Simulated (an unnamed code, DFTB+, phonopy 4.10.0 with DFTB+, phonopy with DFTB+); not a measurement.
# SrAl2 (Fd-3m): cheap methods against DFT phonons, part 2 of 3

Wanted: phonons of SrAl2 (Fd-3m) from tight binding beside DFT.

unnamed code; DFT PBEsol, scalar-relativistic, plane waves, PAW (first level; the others are named where they enter).

So far. Step 2 (A first look): No gap opens on this mesh, so smearing is kept; the start stands at -1.3 GPa. Step 4 (Tight relaxation): The pressure is down to 0.002 GPa, small enough for phonons.

**5. Reference phonons by linear response**

Linear response needs no supercell and no finite shift, so it serves as the reference.

input.yaml

```yaml
crystal:
  lattice:
    - [-4.098276754, 0.0, 4.098276754]
    - [0.0, 4.098276754, 4.098276754]
    - [-4.098276754, 4.098276754, 0.0]
  atoms:
    - { symbol: Sr, position: [0.5, 0.5, 0.5] }
    - { symbol: Sr, position: [0.25, 0.25, 0.25] }
    - { symbol: Al, position: [0.875, 0.375, 0.875] }
    - { symbol: Al, position: [0.875, 0.875, 0.875] }
    - { symbol: Al, position: [0.875, 0.875, 0.375] }
    - { symbol: Al, position: [0.375, 0.875, 0.875] }
kpoints:
  mp_grid: { grid: [8, 8, 8] }
hamiltonian:
  xc: pbesol
scf:
  occupations: { method: methfessel_paxton, width: 0.15 }
output:
  eigenvalues: true
phonons:
  method: dfpt
  qmesh: [2, 2, 2]
  temperatures: { t_max: 1000, t_step: 50 }
  qpath:
    path:
      - [[0.0, 0.0, 0.0], [0.0, 0.5, 0.5], [0.0, 0.625, 0.375]]
      - [[-0.375, 0.375, 0.0], [0.0, 0.0, 0.0], [0.0, 0.5, 0.0], [-0.25, 0.5, 0.25], [0.0, 0.5, 0.5]]
    npoints: 12
```

The run is started by

```console
dft run input.yaml --threads 2 --pin off --max-ram 5120MiB --backend cpu --events-out ev --progress --plain --runs-dir out
```

Numbers of over 12 decimals in the logs are rounded to 6 here.

Log:

```text
Warning: phonons: the dynamical matrix that this run interpolates holds no multipole term above the dipole-dipole one, and a site of this crystal is no centre of inversion, so its interpolated transverse optical and acoustic branches and sound speeds can stay off near Gamma, and the density of states and the thermodynamics with them. What a run solves at a wave vector of phonons.qpoints, Gamma apart, where the deck admits one, is free of this, and under fd what a larger phonons.supercell samples
[...]
Crystal: 6 atoms, lattice volume = 137.668 Å³
Basis set: ecut = 420 eV, 2733 PW (Γ), exchange–correlation on 80×80×80 points (8 copies of the dense FFT grid, shifted against one another)
Bands: 22, of which v1, the nominal top of the filled ones, is band 16 counted from 1 (15 counted from 0)
Symmetry: 48 space group operations
k-points: 29 of 512
[...]
SCF iter   1: F=—  HF=-9084.279882 eV  |F-HF|=—  |Δ(HF+E_count)|=         —  Δρ=1.93e-3  dr2=4.40e-3  ethr=1.77e-3  ⟨swp⟩=10.7  Hψ=4648  notcnv=0
[...]
SCF iter   9: F=-9084.278281 eV  HF=-9084.278281 eV  |F-HF|=0.00e0  |Δ(HF+E_count)|=  3.64e-12  S|Δr|=    0.00e0  Δρ=1.99e-8  dr2=7.84e-13  ethr=1.00e-12  ⟨swp⟩=9.7  Hψ=3615  notcnv=0
SCF 1 converged in 9 iterations: F = -9084.278281 eV  dr2 = 7.84e-13
[...]
SCF iter   8: F=-9084.278281 eV  HF=-9084.278281 eV  |F-HF|=1.82e-12  |Δ(HF+E_count)|=  5.46e-12  S|Δr|=    0.00e0  Δρ=6.65e-8  dr2=4.86e-12  ethr=1.00e-12  ⟨swp⟩=2.4  Hψ=1323  notcnv=0
SCF 2 converged in 8 iterations: F = -9084.278281 eV  dr2 = 4.86e-12
phonons: the bands overlap, so this run is a metal and interpolates without the dipole-dipole term. If the crystal is really an insulator or semiconductor, its LO-TO splitting is missing
NSCF: frozen V_eff on 29 k-points
[...]
DFPT response loops at q = (0, 0, 0) (fractional): preconditioner auto → Kerker (q_TF=auto, 2.139 Å⁻¹) (partly filled bands, converged f_vac=0.000); β = 1.00, the filter's whole step (`scf.mixing.beta` (0.50) is not read by the response loops under this deck's `scf.mixing.preconditioner`; to damp them name `kerker` or `kerker_dos`, under which they read `scf.mixing.beta`, and type it under 1.00, their step now; both keys bind the ground state too); Broyden in place of MSR1
[...]
SCF converged after 9 iterations
[...]
Free energy (F): -9084.278281 eV
[...]
Internal energy: -9084.281016 eV  (E = F + TS)
E sigma→0 (E₀):  -9084.278965 eV
Entropy (-TS):   0.002735 eV (0.456 meV/atom)
Fermi energy:    7.660618 eV
[...]
--- Band table (eV; the first three rows and the last of 29) ---
  k-point 0: bands = [... 12 lower, 5.1961, 5.8985, 5.8985, 5.8985, 6.3551, 6.3551, 8.9170, 11.0439, ... 2 higher]
  k-point 1: bands = [... 12 lower, 5.2574, 6.0342, 6.0342, 6.3816, 6.6628, 6.6628, 9.3309, 10.6238, ... 2 higher]
  k-point 2: bands = [... 12 lower, 5.0415, 6.2320, 6.2320, 7.3344, 7.3344, 7.5059, 9.7279, 10.2652, ... 2 higher]
  k-point 28: bands = [... 12 lower, 6.5825, 6.5825, 6.8403, 6.8403, 8.8303, 8.8303, 10.0465, 10.0465, ... 2 higher]
--- Phonons (Γ-DFPT): 2 representative perturbations + reference (Σ response iterations 6) ---
  ASR residual: 1.667e-5 → 0.000e0 eV/Å²; symmetrization residual: 6.619e-7 eV/Å²
  ASR residual per site (eV/Å²): 1.67e-5 1.67e-5 2.83e-6 2.83e-6 2.83e-6 2.83e-6
  Γ frequencies (cm⁻¹): 0.00 0.00 0.00 131.72 131.72 131.72 157.34 157.34 157.34 196.71 196.71 196.71 198.28 198.28 228.32 228.32 228.32 303.00
--- Phonons (arbitrary-q DFPT): 3 irreducible q on the 2×2×2 mesh ---
  q = [0.0000, 0.0000, 0.0000] (star 1, of the zone-centre solve; hermiticity 2.83e-7, symmetrization 1.25e-14): -0.00 -0.00 0.00 131.72 131.72 131.72 157.34 157.34 157.34 196.71 196.71 196.71 198.28 198.28 228.32 228.32 228.32 303.00
  q = [0.0000, 0.0000, -0.5000] (star 4, 4 solved perturbations in 710 linear systems a pass and spin channel, the states on 260 of 512 k-point pairs; hermiticity 6.92e-7, symmetrization 5.30e-7): 96.67 96.67 105.01 105.01 108.20 135.69 151.04 151.04 196.42 199.53 204.66 204.66 209.39 213.49 213.49 222.79 222.79 277.55
[...]
sum rule: each row above includes the acoustic sum rule's correction from the zone centre's row sums; it moved no ω² by more than (0.26 cm⁻¹)²
  mesh force constants: q→R imaginary residual 1.30e-17; ASR residual 1.667e-5 → 0.000e0 eV/Å²; symmetrization residual 6.217e-15 eV/Å²
  interpolated dispersion: 74 rows × 18 modes
  density of states and harmonic sums: on the 14×14×14 q-mesh, interpolated from the force constants of a 2×2×2 supercell (no non-analytic term)
  largest difference from the sums on the solved wave vectors: F 8.96e-2 eV, S 1.22e-4 and C_V 3.22e-5 eV/K
  zero-point energy: 0.191891 eV/cell   skipped modes (ω ≤ 0): 3   left out of the sums: 6.07e-5 of the cell's modes: C_V's classical limit lies that fraction below 3 k_B per atom; for a crystal, a wire or a layer, F and S can be off by more, and a phonons.interpolated_qmesh denser along its periods is the remedy for the sampling
```

Elapsed: 78 s, on 2 threads of AMD EPYC 9R45, shared host; peak memory 2 GiB; 2.6 min of CPU time.

Numbers from this step:

- sum-rule residual before enforcement: 1.67e-5 eV/Å²
- lowest frequency on the path: 0 cm⁻¹
- share of modes beyond 3i cm⁻¹ on the dense interpolated mesh: 0
- mean frequency: 172 cm⁻¹
- Debye temperature (second moment): 335 K
- logarithmic mean frequency: 161.9 cm⁻¹
- highest optical zone-centre mode (no LO-TO term): 303 cm⁻¹
- lowest optical zone-centre mode: 131.7 cm⁻¹
- lowest mode on the q mesh (acoustic ones at the zone centre apart): 96.67 cm⁻¹
- zero-point energy per atom: 31.98 meV
- heat capacity at 300 K: 23.46 J/(mol atoms K)
- vibrational entropy at 300 K: 32.01 J/(mol atoms K)

Frequencies (cm⁻¹) at each irreducible wavevector; negative means imaginary. Frequencies by wavevector:

```csv
q (fractions),star,mode 1,mode 2,mode 3,mode 4,mode 16,mode 17,mode 18
0 0 0,1,0,0,0,131.7,228.3,228.3,303
0 0 -0.5,4,96.67,96.67,105,105,222.8,222.8,277.6
0 -0.5 -0.5,3,99.22,99.22,113,113,217.8,247.4,247.4
```

No LO-TO term; unit eigenvectors of the mass-weighted matrix. The modes at Γ (shares of kinetic energy by element, %):

```
mode  frequency (cm⁻¹)  Sr %  Al %
   1               0.0    62    38
   2               0.0    62    38
   3               0.0    62    38
   4             131.7   100     0
   5             131.7   100     0
   6             131.7   100     0
   7             157.3    30    70
   8             157.3    30    70
   9             157.3    30    70
  10             196.7     0   100
  11             196.7     0   100
  12             196.7     0   100
  13             198.3     0   100
  14             198.3     0   100
  15             228.3     8    92
  16             228.3     8    92
  17             228.3     8    92
  18             303.0     0   100
```

Displacements in mode 4 (131.7 cm⁻¹), the largest set to 1:
```
Sr1 -0.01 -1.00 -0.05
Sr2  0.01  1.00  0.05
Al3  0.00  0.00  0.00
Al4  0.00  0.00  0.00
Al5  0.00  0.00  0.00
Al6  0.00  0.00  0.00
```

Displacements in mode 10 (196.7 cm⁻¹), the largest set to 1:
```
Sr1  0.00  0.00  0.00
Sr2  0.00  0.00  0.00
Al3  0.25 -0.66  0.41
Al4 -0.25 -0.59  0.34
Al5  1.00  0.66 -0.34
Al6 -1.00  0.59 -0.41
```

The lowest mode on the 2×2×2 mesh, acoustic ones at Γ apart, lies at 97 cm⁻¹.

**6. Forces on displaced supercells, DFTB+ GFN1-xTB**

Moving one atom of a 2×2×2 supercell by 0.01 Å and reading all forces gives a row of force constants; symmetry keeps the number of cells small. Extended tight binding keeps a minimal basis and fitted matrix elements, to save cost against DFT; its parameters were fitted to molecules.

This step: GFN1-xTB tight binding, periodic (DFTB+ 25.1).

forces.py

```python
import os
import numpy as np
from ase.io import read, write
from ase.units import Rydberg
from ase.calculators.dftb import Dftb
from glob import glob

def calculator(label):
    return Dftb(label=label, directory=label, kpts={'size': (4, 4, 4), 'gamma': True}, Hamiltonian_='xTB', Hamiltonian_Method='GFN1-xTB', Hamiltonian_SCCTolerance=1e-8, Hamiltonian_MaxSCCIterations=200, Hamiltonian_Filling='Fermi { Temperature [K] = 1160 }', Hamiltonian_Mixer='Broyden { MixingParameter = 0.1 }')

forces = []
for name in sorted(glob('POSCAR-*')):
    atoms = read(name, format='vasp')
    atoms.calc = calculator(name.replace('POSCAR', 'disp'))
    forces.append(atoms.get_forces())
    print(name, 'energy', round(atoms.get_potential_energy(), 6), 'eV  largest force', round(float(abs(forces[-1]).max()), 5), 'eV/A', flush=True)
np.save('forces.npy', np.array(forces))
```

POSCAR

```
Sr Al
 1.0000000000000000
    -4.0982767539632237    0.0000000000000000    4.0982767539632237
    -0.0000000000000000    4.0982767539632237    4.0982767539632237
    -4.0982767539632237    4.0982767539632237    0.0000000000000000
 Sr  Al 
   2   4
Direct
  0.5000000000000000  0.5000000000000000  0.5000000000000000
  0.2500000000000000  0.2500000000000000  0.2500000000000000
  0.8749999999999997  0.3750000000000000  0.8750000000000001
  0.8749999999999999  0.8749999999999999  0.8749999999999999
  0.8749999999999999  0.8749999999999999  0.3750000000000000
  0.3750000000000000  0.8749999999999997  0.8750000000000001
```

displace.py

```python
import phonopy
from phonopy.interface.calculator import read_crystal_structure, write_supercells_with_displacements
cell, info = read_crystal_structure('POSCAR', interface_mode='vasp')
ph = phonopy.Phonopy(cell, supercell_matrix=[2, 2, 2], primitive_matrix='P')
ph.generate_displacements(distance=0.01)
write_supercells_with_displacements('vasp', ph.supercell, ph.supercells_with_displacements)
ph.save('phonopy_disp.yaml')
print(len(ph.supercells_with_displacements), 'displaced supercells of', len(ph.supercell), 'atoms')
```

The run is started by

```console
python displace.py
OMP_NUM_THREADS=2 python forces.py
```

Log:

```text
POSCAR-001 energy -1307.835332 eV  largest force 0.02654 eV/A
POSCAR-002 energy -1307.835405 eV  largest force 0.01462 eV/A
```

The largest force components lie between 0.015 and 0.027 eV/Å.

**7. Force constants by phonopy, DFTB+ GFN1-xTB**

Forces over shifts give the constants, symmetry fills in the rest, and the drift of the forces is removed so that the acoustic modes vanish at Γ. Only wavevectors that fit the supercell are exact.

phonons.py

```python
import numpy as np
import phonopy

ph = phonopy.load('phonopy_disp.yaml', produce_fc=False, is_nac=False)
f = np.load('forces.npy')
ph.forces = f - f.mean(axis=1, keepdims=True)
ph.produce_force_constants()
ph.symmetrize_force_constants()
ph.run_mesh([2, 2, 2], is_gamma_center=True)
m = ph.get_mesh_dict()
for q, w, x in zip(m['qpoints'], m['weights'], m['frequencies']):
    print('q', np.round(q, 4), 'weight', w, 'THz', np.round(x, 3))
ph.run_mesh([15, 15, 15], is_gamma_center=True)
ph.run_thermal_properties(temperatures=[100, 300], cutoff_frequency=0.05)
for t, F, S, C in zip(*ph.thermal_properties.thermal_properties):
    print(f'T {t:.0f} K  F {F:.3f} kJ/mol  S {S:.3f} J/K/mol  Cv {C:.3f} J/K/mol')
```

The run is started by

```console
python phonons.py
```

Log:

```text
<dir> DeprecationWarning: get_mesh_dict() is deprecated. Use the mesh property to access the Mesh result object; its qpoints, weights, frequencies, eigenvectors, and group_velocities attributes replace the dict keys.
  m = ph.get_mesh_dict()
q [0. 0. 0.] weight 1 THz [-0.    -0.     0.     2.152  2.152  2.152  2.5    2.5    2.5    3.781
  3.781  4.046  4.046  4.046  5.264  5.264  5.264  7.983]
q [-0.5  0.   0. ] weight 4 THz [-9.82  -9.82   1.824  1.824  2.139  2.207  2.207  2.256  2.938  2.938
  4.088  4.088  4.257  4.41   5.088  5.088  5.336  7.088]
q [-0.5 -0.5  0. ] weight 3 THz [1.639 1.639 2.347 2.347 2.827 2.827 2.948 2.948 4.035 4.035 4.175 4.175
 4.528 4.528 6.688 6.688 7.575 7.575]
T 100 K  F 8.661 kJ/mol  S 77.842 J/K/mol  Cv 92.751 J/K/mol
T 300 K  F -20.740 kJ/mol  S 199.104 J/K/mol  Cv 120.591 J/K/mol
```

Numbers from this step:

- share of modes beyond 3i cm⁻¹ on the dense interpolated mesh: 0.1651
- lowest frequency on the path: -327.6 cm⁻¹
- highest optical zone-centre mode (no LO-TO term): 266.3 cm⁻¹
- lowest optical zone-centre mode: 71.78 cm⁻¹
- lowest mode on the q mesh (acoustic ones at the zone centre apart): -327.6 cm⁻¹

No LO-TO term; unit eigenvectors of the mass-weighted matrix. Modes at Γ, with each element's share of the kinetic energy:

```
mode  frequency (cm⁻¹)  symmetry  Sr %  Al %
   1               0.0       T1u    62    38
   2               0.0       T1u    62    38
   3               0.0       T1u    62    38
   4              71.8       T2u     0   100
   5              71.8       T2u     0   100
   6              71.8       T2u     0   100
   7              83.4       T1u    32    68
   8              83.4       T1u    32    68
   9              83.4       T1u    32    68
  10             126.1        Eu     0   100
  11             126.1        Eu     0   100
  12             135.0       T2g   100     0
  13             135.0       T2g   100     0
  14             135.0       T2g   100     0
  15             175.6       T1u     6    94
  16             175.6       T1u     6    94
  17             175.6       T1u     6    94
  18             266.3       A2u     0   100
```

Displacements in mode 6 (71.8 cm⁻¹), the largest set to 1:
```
Sr1  0.00  0.00  0.00
Sr2  0.00  0.00  0.00
Al3 -0.40  0.61 -0.21
Al4  0.40 -0.60  1.00
Al5  0.39 -0.61 -1.00
Al6 -0.39  0.60  0.21
```

Displacements in mode 15 (175.6 cm⁻¹), the largest set to 1:
```
Sr1 -0.20  0.10 -0.01
Sr2 -0.20  0.10 -0.01
Al3  0.62 -0.85 -0.29
Al4  0.03  0.44  1.00
Al5 -0.05  0.52 -0.96
Al6  0.70 -0.77  0.33
```

Frequencies (cm⁻¹) at each irreducible wavevector; negative means imaginary. Frequencies by wavevector:

```csv
q (fractions),star,mode 1,mode 2,mode 3,mode 4,mode 16,mode 17,mode 18
0 0 0,1,0,0,0,71.78,175.6,175.6,266.3
-0.5 0 0,4,-327.6,-327.6,60.86,60.86,169.7,178,236.4
-0.5 -0.5 0,3,54.66,54.66,78.29,78.29,223.1,252.7,252.7
```

Phonopy, no LO-TO term. The phonon branches at the labelled points (cm⁻¹):

| point | branch 1 | branch 2 | branch 3 | branch 4 | branch 15 | branch 16 | branch 17 | branch 18 |
| --- | --- | --- | --- | --- | --- | --- | --- | --- |
| Γ | 0 | 0 | 0 | 72 | 176 | 176 | 176 | 266 |
| halfway | -92 | -76 | -76 | -44 | 172 | 181 | 181 | 252 |
| X | 55 | 55 | 78 | 78 | 223 | 223 | 253 | 253 |
| halfway | -20 | 23 | 54 | 55 | 218 | 224 | 232 | 247 |
| U | -144 | -120 | -74 | 52 | 176 | 206 | 226 | 232 |
| jump to K | -144 | -120 | -74 | 52 | 176 | 206 | 226 | 232 |
| halfway | -196 | -171 | -164 | -154 | 165 | 184 | 188 | 250 |
| Γ | 0 | 0 | 0 | 72 | 176 | 176 | 176 | 266 |
| halfway | -219 | -219 | 44 | 44 | 167 | 167 | 176 | 255 |
| L | -328 | -328 | 61 | 61 | 170 | 170 | 178 | 236 |
| halfway | -252 | -247 | 55 | 56 | 177 | 187 | 198 | 232 |
| W | -76 | -76 | -21 | -21 | 195 | 195 | 218 | 218 |
| halfway | 22 | 22 | 54 | 54 | 219 | 219 | 229 | 229 |
| X | 55 | 55 | 78 | 78 | 223 | 223 | 253 | 253 |

The phonon density of states has structure finer than the step of the table below, so its rows give means over 25 cm⁻¹, whole bins alone (the curve runs from -335 to 284 cm⁻¹). Peaks (cm⁻¹: height): Al -109.0: 0.0156, 105.1: 0.0685, 124.6: 0.0641, 183.0: 0.0620, 233.6: 0.0447; Sr 54.5: 0.139, 93.4: 0.0497, 132.4: 0.0701.

Phonopy on the run's constants, 13x13x13 mesh, Gaussian sigma 4.4 cm-1. Table of phonon density of states by wavenumber; means over each step; values in 1/cm⁻¹/cell:

```csv
wavenumber (cm⁻¹),Al,Sr
-300,0.00414,1.4e-7
-275,0.00612,9.4e-6
-250,0.00829,1.2e-5
-225,0.00931,2.3e-5
-200,0.0112,3.3e-5
-175,0.0113,5.6e-5
-150,0.0109,7.6e-5
-125,0.0123,1.7e-4
-100,0.0121,2.2e-4
-75,0.0123,4.4e-4
-50,0.00901,6.1e-4
-25,0.00754,7.3e-4
0,8.5e-4,1.5e-4
25,0.00468,9.7e-4
50,0.0141,0.0672
75,0.0263,0.0296
100,0.0585,0.0370
125,0.0610,0.0518
150,0.0432,0.0381
175,0.0561,0.00955
200,0.0440,0.00256
225,0.0336,6.4e-4
250,0.0208,1.4e-4
```

The thermal lines of the log leave the imaginary modes out and are not taken as results.

The highest mode goes from 303 cm⁻¹ in the first level to 266 cm⁻¹ in the same cell, which was relaxed with PBEsol and not with GFN1-xTB. An imaginary mode of 328i cm⁻¹ appears.

**8. Side by side: unnamed-code PBEsol and DFTB+ GFN1-xTB**

Modes are matched by rank at each shared wavevector, so modes of unlike symmetry can be paired where their order differs.

Worked out from the results:

```yaml
root_mean_square_difference: 101.3 cm⁻¹
largest_difference: 424.2 cm⁻¹
root_mean_square_difference_on_the_path: 97.5 cm⁻¹
largest_difference_on_the_path: 424.3 cm⁻¹
```

The 12 of 51 modes that differ most. Frequencies side by side:

```
q (reciprocal lattice)  mode  unnamed PBEsol (cm⁻¹)  DFTB+ GFN1-xTB (cm⁻¹)
                 0 0 0     7                 157.3                   83.4
                 0 0 0     8                 157.3                   83.4
                 0 0 0     9                 157.3                   83.4
                 0 0 0    10                 196.7                  126.1
                 0 0 0    11                 196.7                  126.1
              0 0 -0.5     1                 96.67                 -327.6
              0 0 -0.5     2                 96.67                 -327.6
              0 0 -0.5     7                   151                  73.63
              0 0 -0.5     8                   151                  75.27
              0 0 -0.5     9                 196.4                  98.02
              0 0 -0.5    10                 199.5                  98.02
              0 0 -0.5    11                 204.7                  136.4
```

Lines: unnamed-code PBEsol. The phonon branches at the labelled points (cm⁻¹):

| point | branch 1 | branch 2 | branch 3 | branch 4 | branch 15 | branch 16 | branch 17 | branch 18 |
| --- | --- | --- | --- | --- | --- | --- | --- | --- |
| Γ | 0 | 0 | 0 | 132 | 228 | 228 | 228 | 303 |
| halfway | 67 | 67 | 98 | 116 | 226 | 226 | 228 | 286 |
| X | 99 | 99 | 113 | 113 | 218 | 218 | 248 | 248 |
| halfway | 99 | 100 | 109 | 112 | 216 | 218 | 245 | 250 |
| U | 99 | 100 | 108 | 109 | 214 | 218 | 240 | 257 |
| K | 99 | 100 | 108 | 109 | 214 | 218 | 240 | 257 |
| halfway | 68 | 71 | 105 | 115 | 224 | 224 | 229 | 286 |
| Γ | 0 | 0 | 0 | 132 | 228 | 228 | 228 | 303 |
| halfway | 58 | 58 | 92 | 122 | 226 | 226 | 227 | 291 |
| L | 97 | 97 | 105 | 105 | 214 | 223 | 223 | 278 |
| halfway | 97 | 98 | 105 | 109 | 217 | 220 | 230 | 269 |
| W | 99 | 99 | 108 | 108 | 214 | 214 | 248 | 248 |
| halfway | 99 | 99 | 109 | 109 | 216 | 216 | 248 | 248 |
| X | 99 | 99 | 113 | 113 | 218 | 218 | 248 | 248 |

The same for DFTB+ GFN1-xTB:

```csv
point,branch 1,branch 2,branch 3,branch 4,branch 15,branch 16,branch 17,branch 18
Γ,0,0,0,72,176,176,176,266
X,55,55,78,78,223,223,253,253
U,-144,-120,-74,52,176,206,226,232
K,-144,-120,-74,52,176,206,226,232
Γ,0,0,0,72,176,176,176,266
L,-328,-328,61,61,170,170,178,236
W,-76,-76,-21,-21,195,195,218,218
X,55,55,78,78,223,223,253,253
```

Differences on the mesh leave out the acoustic modes at Γ and count each listed wavevector once.

The largest difference on the solved modes is 424.2 cm⁻¹, 140 % of the first level's highest frequency, between 97 and 328i cm⁻¹ as paired by rank.

[end of part 2 of 3]

[Host names and launcher messages were left out of these logs when they were recorded.]

[Logs are printed without paths, hosts, clocks, repeated set-up lines and the standing remarks that a program may print on its own settings, such as how far it seeks lower states.]

[Hosts, paths, dates, database ids (printed as entryN), source tags and the programs' standing remarks are cut or masked in the printed files.]
